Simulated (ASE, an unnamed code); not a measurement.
# Localised basis functions on P-1 (COD entry) HgC4F6, size series (44 atoms)

Wanted: errors and times of a linear-scaling basis for P-1 (COD entry) HgC4F6, size series (44 atoms). A setting counts as converged where the r.m.s. difference of forces stays under 1 % of the r.m.s. force.

Calculated with the unnamed code; Kohn-Sham DFT, r2SCAN, PAW (set soft_2), plane waves.

### 1. Set-up

The cell holds 44 atoms: 4 Hg, 16 C and 24 F. Its edges and angles: a = 9.912 Å, b = 11.466 Å, c = 6.394 Å, α = 104.6°, β = 109.3°, γ = 107.2°. It derives from HgC4F6 (P-1, COD entry), repeated 2×2×1. P-1 (COD entry) HgC4F6 (cell 4.956, 5.733, 6.394, 104.6, 109.3, 107.2), 2 x 2 x 1 conventional cells; ideal positions.

Before any run, some limits are plain. The cell is under 6 Å thick along one periodic direction, so every atom has periodic images of itself close by, which move with it and show among its neighbours and in g(r). The Brillouin zone is sampled at Γ only, in a cell whose shortest periodic width is 6 Å. Spin–orbit coupling is left out, which matters for the levels of the heavy elements.

### 2. Plane-wave single point

The first run fixes the reference, at a cutoff of 500 eV.

The input, input.yaml:

```yaml
crystal:
  lattice:
    - [9.912, 0.0, 0.0]
    - [-3.38294, 10.95559, 0.0]
    - [-2.11542, -2.33664, 5.56312]
  atoms:
    - { symbol: Hg, position: [0.0, 0.0, 0.0] }
    - { symbol: C, position: [0.1055, 0.0655, 0.8091] }
    - { symbol: C, position: [0.3945, 0.4345, 0.1909] }
    - { symbol: C, position: [0.096, 0.162, 0.7372] }
    - { symbol: C, position: [0.404, 0.338, 0.2628] }
    - { symbol: F, position: [0.19405, 0.00635, 0.7443] }
    - { symbol: F, position: [0.30595, 0.49365, 0.2557] }
    - { symbol: F, position: [0.1653, 0.2052, 0.617] }
    - { symbol: F, position: [0.3347, 0.2948, 0.383] }
    - { symbol: F, position: [0.014, 0.22935, 0.7829] }
    - { symbol: F, position: [0.486, 0.27065, 0.2171] }
    - { symbol: Hg, position: [0.0, 0.5, 0.0] }
    - { symbol: C, position: [0.1055, 0.5655, 0.8091] }
    - { symbol: C, position: [0.3945, 0.9345, 0.1909] }
    - { symbol: C, position: [0.096, 0.662, 0.7372] }
    - { symbol: C, position: [0.404, 0.838, 0.2628] }
    - { symbol: F, position: [0.19405, 0.50635, 0.7443] }
    - { symbol: F, position: [0.30595, 0.99365, 0.2557] }
    - { symbol: F, position: [0.1653, 0.7052, 0.617] }
    - { symbol: F, position: [0.3347, 0.7948, 0.383] }
    - { symbol: F, position: [0.014, 0.72935, 0.7829] }
    - { symbol: F, position: [0.486, 0.77065, 0.2171] }
    - { symbol: Hg, position: [0.5, 0.0, 0.0] }
    - { symbol: C, position: [0.6055, 0.0655, 0.8091] }
    - { symbol: C, position: [0.8945, 0.4345, 0.1909] }
    - { symbol: C, position: [0.596, 0.162, 0.7372] }
    - { symbol: C, position: [0.904, 0.338, 0.2628] }
    - { symbol: F, position: [0.69405, 0.00635, 0.7443] }
    - { symbol: F, position: [0.80595, 0.49365, 0.2557] }
    - { symbol: F, position: [0.6653, 0.2052, 0.617] }
    - { symbol: F, position: [0.8347, 0.2948, 0.383] }
    - { symbol: F, position: [0.514, 0.22935, 0.7829] }
    - { symbol: F, position: [0.986, 0.27065, 0.2171] }
    - { symbol: Hg, position: [0.5, 0.5, 0.0] }
    - { symbol: C, position: [0.6055, 0.5655, 0.8091] }
    - { symbol: C, position: [0.8945, 0.9345, 0.1909] }
    - { symbol: C, position: [0.596, 0.662, 0.7372] }
    - { symbol: C, position: [0.904, 0.838, 0.2628] }
    - { symbol: F, position: [0.69405, 0.50635, 0.7443] }
    - { symbol: F, position: [0.80595, 0.99365, 0.2557] }
    - { symbol: F, position: [0.6653, 0.7052, 0.617] }
    - { symbol: F, position: [0.8347, 0.7948, 0.383] }
    - { symbol: F, position: [0.514, 0.72935, 0.7829] }
    - { symbol: F, position: [0.986, 0.77065, 0.2171] }
kpoints:
  mp_grid: { grid: [1, 1, 1] }
hamiltonian:
  xc: r2scan
scf:
  occupations: { method: gaussian, width: 0.05 }
output:
  forces: true
  stress: true
  populations: intrinsic
  dos:
    method: { smearing: { sigma: 0.1 } }
    de: 0.1
    projected: { site_lists: { C: [C], F: [F], Hg: [Hg] } }
  eigenvalues: true
  write_density: true
  write_potential: true
  volumetric_format: npy
```

Command:

```bash
$ dft run input.yaml --threads 8 --pin off --max-ram 15872MiB --backend cpu --events-out ev --progress --plain --runs-dir out
```

The program printed:

```text
Engine: dft, aarch64-unknown-linux-gnu
Pseudopotentials: kind: paw
Pseudopotential: Hg, paw, valence charge 20, recommended cutoff 500 eV (meta_gga), Hg.paw
Pseudopotential: C, paw, valence charge 4, recommended cutoff 500 eV (meta_gga), C.paw
Pseudopotential: F, paw, valence charge 7, recommended cutoff 500 eV (meta_gga), F.paw
[... 6 lines on functional and potentials left out ...]
Crystal: 44 atoms, lattice volume = 604.109 Å³
Basis set: ecut = 500 eV, 15353 PW (Γ), exchange–correlation on 300×360×192 points (64 copies of the dense FFT grid, shifted against one another)
Bands: 200, of which v1, the nominal top of the filled ones, is band 156 counted from 1 (155 counted from 0)
Symmetry: 8 space group operations
Space group: P-1 (ITA 2), of the structure as read, at distance tolerance 8.5e-5 Å
k-points: 1
[... 10 lines on functional and potentials left out ...]
Initial density: superposition of atomic densities (neutral atoms: chi_scale 0, normalization atom), corrected by the library's trained network
Initial wavefunctions: pseudopotential atomic-orbital guess
Functional: x = r2scan, c = r2scan; τ floored in thin density (d = 2e-4 eV/Å³)
SCF iter   1: F=—  HF=-78739.999353 eV  |F-HF|=—  |Δ(HF+E_count)|=         —  Δρ=9.81e-3  dr2=4.81e-1  dr2_τ=4.60e0  ethr=1.77e-3  ⟨swp⟩=5.0  Hψ=764  notcnv=0  defer=21
preconditioner: auto → Resta (q_TF=auto, 2.444 Å⁻¹)  ε∞=3.0  [insulator: Δε(μ)=4.056 eV  Ē_g=17.158 eV  σ=0.050 eV  W_gap=1.00  n_scr=150 (ndim 8)  ℏωp=24.5 eV  f_vac=0.208  D(μ)=0.00/eV (n_scr^D=0)  ε∞_Penn≈3.0]
SCF iter   2: F=—  HF=-78740.538884 eV  |F-HF|=—  |Δ(HF+E_count)|=   5.40e-1  Δρ=4.48e-3  dr2=4.29e-2  dr2_τ=1.47e-2  ethr=1.54e-4  ⟨swp⟩=2.0  Hψ=378  notcnv=0  defer=36
SCF iter   3: F=—  HF=-78740.537163 eV  |F-HF|=—  |Δ(HF+E_count)|=   1.72e-3  Δρ=1.58e-3  dr2=5.69e-3  dr2_τ=1.03e-3  ethr=1.38e-5  ⟨swp⟩=2.0  Hψ=271  notcnv=0  defer=36
SCF iter   4: F=—  HF=-78740.537956 eV  |F-HF|=—  |Δ(HF+E_count)|=   7.93e-4  Δρ=3.19e-4  dr2=3.88e-4  dr2_τ=4.20e-5  ethr=1.82e-6  ⟨swp⟩=2.0  Hψ=280  notcnv=0  defer=36
SCF iter   5: F=—  HF=-78740.538144 eV  |F-HF|=—  |Δ(HF+E_count)|=   1.88e-4  Δρ=8.07e-5  dr2=3.70e-5  dr2_τ=7.12e-6  ethr=1.24e-7  ⟨swp⟩=2.0  Hψ=288  notcnv=0  defer=36
SCF iter   6: F=—  HF=-78740.538039 eV  |F-HF|=—  |Δ(HF+E_count)|=   1.05e-4  Δρ=2.74e-5  dr2=4.40e-6  dr2_τ=5.21e-7  ethr=1.19e-8  ⟨swp⟩=2.0  Hψ=288  notcnv=0  defer=36
SCF iter   7: F=—  HF=-78740.538044 eV  |F-HF|=—  |Δ(HF+E_count)|=   4.44e-6  Δρ=1.36e-5  dr2=8.14e-7  dr2_τ=1.00e-7  ethr=1.41e-9  ⟨swp⟩=2.0  Hψ=304  notcnv=0  defer=36
SCF iter   8: F=-78740.538044 eV  HF=-78740.538044 eV  |F-HF|=5.88e-9  |Δ(HF+E_count)|=   1.11e-8  Δρ=3.43e-6  dr2=6.64e-8  dr2_τ=5.33e-9  ethr=3.21e-11  ⟨swp⟩=18.0  Hψ=1813  notcnv=0
SCF 1 converged in 8 iterations: F = -78740.538044 eV  dr2 = 6.64e-8
  greatest PAW one-centre occupation: 1.001 electrons in one spin orbital (limit 2), on the Hg atom at site 33 (counted from 0), in its partial waves of l = 0
SCF converged after 8 iterations
Free energy (F): -78740.538044 eV
Harris-Foulkes:  -78740.538044 eV  (|F-HF|=5.88e-9)
Internal energy: -78740.538044 eV  (E = F + TS)
E sigma→0 (E₀):  -78740.538044 eV
Fermi energy:    5.202598 eV
--- Per-component energies (eV) ---
  E_band       = -4389.228724
  E_kinetic    = 8835.825711
  E_local      = -33421.576711  (includes V_loc(G=0)·N_el)
  E_nonlocal   = 2464.300634
  E_hartree    = 12974.919708
  E_xc         = -3458.280166
  E_vxc        = -4959.811252  (∫ρ·V_xc dr)
  E_paw        = -46366.255249  (= ΣΔE_a)
  E_vpaw       = -3607.488145  (= ΣTr[D̂ρ^β])
  E_aug_tail   = 0.026757  (compensation charges beyond the density's cutoff)
  E_vtau       = 349.650034  (kinetic-family band-sum trace: ∫τ·v_τ [+ j·A + Jᵃ·Aᵃ] dr)
  E_ewald      = -19767.753240
  E_core_change = -1.745487  (= ΣΔE_core)
  E_smearing   = -0.000000  (= −TS)
  E_closure    = 0.000000  (closes the sum)
  Σ components = -78740.538044   (vs F -78740.538044, Δ=0.00e0)
--- Forces (eV/Å), atoms counted from 1 ---
  atom   1  Hg    -0.00000000     0.00000000    -0.00000000
  atom   2  C      0.13153523    -0.22410230    -0.07987089
  atom   3  C     -0.13153523     0.22410230     0.07987089
  atom   4  C     -0.67545126    -0.02471871     0.32544307
  atom   5  C      0.67545126     0.02471871    -0.32544307
  atom   6  F      0.29059630     0.02210820    -0.12801152
  atom   7  F     -0.29059630    -0.02210820     0.12801152
  atom   8  F      0.95726279     0.94292853    -0.88929022
  atom   9  F     -0.95726279    -0.94292853     0.88929022
  atom  10  F     -0.03828764    -0.18046922     0.05148690
  atom  11  F      0.03828764     0.18046922    -0.05148690
  atom  12  Hg    -0.00000000     0.00000000    -0.00000000
  atom  13  C      0.13153523    -0.22410230    -0.07987089
  atom  14  C     -0.13153523     0.22410230     0.07987089
[...]
atom  43  F     -0.03828764    -0.18046922     0.05148690
  atom  44  F      0.03828764     0.18046922    -0.05148690
  max |Σ_I F_I| component: 4.37e-16 eV/Å
--- Stress (GPa, compression-positive) ---
        4.719852       3.223849      -3.149014
        3.223844       5.312447      -3.876605
       -3.149010      -3.876608       3.403949
  P = ⅓ Tr σ = 4.4787 GPa (44.787 kbar)
--- Band table (eV) ---
  k-point 0: bands = ["-113.2406", "-113.2406", "-113.2406", "-113.2406", [... 184 levels ...], "12.5650", "12.6134", "12.7636", "13.2758", "13.5572", "13.8817", "14.0247", "14.0926", "14.1379", "14.2067", "14.6841", "14.7186"]
--- intrinsic populations: 44 sites ---
  site symbol       q [e]
     0     Hg     18.9029
     1      C      4.2904
     2      C      4.2904
[...]
43      F      7.2659
  spilling = 0.000000 (of n_electrons = 312.000000)
```

The job ended after 6.5 s (8 threads of Arm Neoverse V2, shared host; peak memory 2 GiB).

The column dr2 measures how far the density is from self-consistency, as an energy; F and HF (Harris–Foulkes) agree once it is small.

Read from the output:

| Property | Result |
| --- | --- |
| free energy | -78740.5380 eV |
| free energy per atom | -1789.5577 eV/atom |
| SCF cycles | 8 |
| pressure | 4.479 GPa |
| r.m.s. force component | 0.452 eV/Å |
| longest force | 1.611 eV/Å |
| Fermi energy | 5.203 eV |
| gap (highest filled to lowest empty level) | 4.156 eV |

Length of the force by element:

| element | coordination | atoms | mean length of the force (eV/Å) | spread | least | most |
| --- | --- | --- | --- | --- | --- | --- |
| C | all | 16 | 0.511 | 0.239 | 0.272 | 0.750 |
| F | all | 24 | 0.707 | 0.641 | 0.192 | 1.61 |
| Hg | all | 4 | 0 | 0 | 0 | 0 |

Intrinsic-atomic-orbital charges by element:

| element | coordination | atoms | mean charge (e) | spread | least | most |
| --- | --- | --- | --- | --- | --- | --- |
| C | all | 16 | 0.129 | 0.419 | -0.290 | 0.548 |
| F | all | 24 | -0.269 | 0.0266 | -0.302 | -0.238 |
| Hg | all | 4 | 1.10 | 0 | 1.10 | 1.10 |

States in the cell by windows of 1 eV, zero at the Fermi level; the larger projections on atomic orbitals stand beside the total:

| from (eV) | to (eV) | total | F p | C p | Hg d | C s |
| --- | --- | --- | --- | --- | --- | --- |
| -18 | -17 | 0.2 | 0.0 | 0.0 | 0.0 | 0.1 |
| -17 | -16 | 15.8 | 2.5 | 3.9 | 0.2 | 7.1 |
| -16 | -14 | 0.0 | 0.0 | 0.0 | 0.0 | 0.0 |
| -14 | -13 | 9.4 | 5.5 | 1.0 | 0.4 | 1.1 |
| -13 | -12 | 6.6 | 4.1 | 0.8 | 0.1 | 0.7 |
| -12 | -11 | 24.0 | 14.1 | 5.5 | 2.0 | 0.2 |
| -11 | -10 | 24.8 | 15.2 | 6.1 | 2.3 | 0.3 |
| -10 | -9 | 7.3 | 5.0 | 1.8 | 0.3 | 0.0 |
| -9 | -8 | 35.7 | 16.3 | 2.5 | 16.2 | 0.5 |
| -8 | -7 | 64.3 | 45.5 | 2.5 | 15.2 | 0.5 |
| -7 | -6 | 12.1 | 10.8 | 0.2 | 0.8 | 0.1 |
| -6 | -5 | 0.4 | 0.1 | 0.1 | 0.1 | 0.0 |
| -5 | -4 | 10.0 | 2.5 | 2.3 | 1.1 | 0.6 |
| -4 | -3 | 5.6 | 1.9 | 2.6 | 0.0 | 0.9 |
| -3 | -2 | 15.6 | 4.8 | 10.2 | 0.3 | 0.0 |
| -2 | -1 | 0.4 | 0.1 | 0.2 | 0.0 | 0.0 |
| -1 | 1 | 0.0 | 0.0 | 0.0 | 0.0 | 0.0 |
| 1 | 2 | 0.3 | 0.0 | 0.2 | 0.0 | 0.0 |
| 2 | 3 | 9.4 | 1.0 | 5.1 | 0.0 | 0.2 |
| 3 | 4 | 9.1 | 0.8 | 4.1 | 0.1 | 0.4 |
| 4 | 5 | 13.7 | 1.4 | 8.1 | 0.4 | 1.0 |

The stored curve holds about 232 of the 312 electrons; the rest, give or take the few that broadening carries across the Fermi level, lie in deeper levels below its range.

The levels nearest the highest filled one (over half full), pooled over k-points and spins:

| level less the highest filled one (eV) | occupation |
| --- | --- |
| -0.418 | 2 |
| -0.352 | 2 |
| -0.346 | 2 |
| -0.330 | 2 |
| -0.0199 | 2 |
| 0 | 2 |
| 4.16 | 0 |
| 4.35 | 0 |
| 4.36 | 0 |
| 4.95 | 0 |
| 5.01 | 0 |
| 5.24 | 0 |

Valence density in the ab plane at fractional z = 0.191, with atoms of C and F within 0.2 Å of it. It is the smooth field of the valence electrons, not physical close to the nuclei.

Ten steps, logarithmic in the rise over the least value, from '_' (0 e/Å³) to '@' (10 e/Å³), each cell a mean:
```
--::....__::++##%%##++++++==--::....__::++##%%##++++++==
::..______..==++++++++**++==::..______..==++++++++**++==
..__________..::--==****++--..__________..::--==****++--
--::..________..::==****====--::..________..::==****====
%%++::________..--==++++**##%%++::________..--==++++**##
@@++::________..::----++%%@@@@++::________..::----++%%@@
++--__________......::==####++--__________......::==####
..____________________..::::..____________________..::::
__......______________________......____________________
..::::::..________________....::::::..________________..
------::..__..::----::....::------::..__..::----::....::
------::....--**##**==------------::....--**##**==------
--::....__::++##%%##++++++==--::....__::++##%%##++++++==
::..______..==++++++++**++==::..______..==++++++++**++==
..__________..::--==****++--..__________..::--==****++--
--::..________..::==****====--::..________..::==****====
%%++::________..--==++++**##%%++::________..--==++++**##
@@++::________..::----++%%@@@@++::________..::----++%%@@
++--__________......::==####++--__________......::==####
..____________________..::::..____________________..::::
__......______________________......____________________
..::::::..________________....::::::..________________..
------::..__..::----::....::------::..__..::----::....::
------::....--**##**==------------::....--**##**==------
```
Columns run along a (9.9 Å), rows up along b (11.5 Å). Atoms in or near the plane, at fractional coordinates: C at (0.39, 0.43), F at (0.49, 0.27), C at (0.39, 0.93), F at (0.49, 0.77), C at (0.89, 0.43), F at (0.99, 0.27), C at (0.89, 0.93), F at (0.99, 0.77).

Electrostatic potential energy in the ab plane at fractional z = 0.191, with atoms of C and F within 0.2 Å of it. With pseudopotentials it is smooth inside the atoms' cores, unlike the true potential.

Ten even steps from '0' (-44 eV) to '9' (9 eV), each cell a mean:
```
8999997213312789999972133127
9999999664001799999996640017
9999999986226899999999862268
8999999987315789999999873157
3799999985124237999999851242
1699999987761016999999877610
6999999999984369999999999843
9999999999999999999999999999
9999999999999999999999999999
9888999999999998889999999999
8778999999999987789999999999
8888999635888888889996358888
8999997213312789999972133127
9999999664001799999996640017
9999999986226899999999862268
8999999987315789999999873157
3799999985124237999999851242
1699999987761016999999877610
6999999999984369999999999843
9999999999999999999999999999
9999999999999999999999999999
9888999999999998889999999999
8778999999999987789999999999
8888999635888888889996358888
```
Columns run along a (9.9 Å; values clipped at the 3rd and 97th percentile), rows up along b (11.5 Å). Atoms in or near the plane, at fractional coordinates: C at (0.39, 0.43), F at (0.49, 0.27), C at (0.39, 0.93), F at (0.49, 0.77), C at (0.89, 0.43), F at (0.99, 0.27), C at (0.89, 0.93), F at (0.99, 0.77).

Mean intrinsic-atomic-orbital charges: C +0.13, F -0.27, Hg +1.10 e. The largest share in the top eV of filled states is C p (67 % of the projected weight), and in the lowest eV of empty states C p (78 % of the projected weight).

(Part 1 of 2 ends here.)

[Logs are printed without paths, hosts, clocks, repeated set-up lines and the standing remarks that a program may print on its own settings, such as how far it seeks lower states.]

[Hosts, paths, dates, database ids (printed as entryN), source tags and the programs' standing remarks are cut or masked in the printed files.]
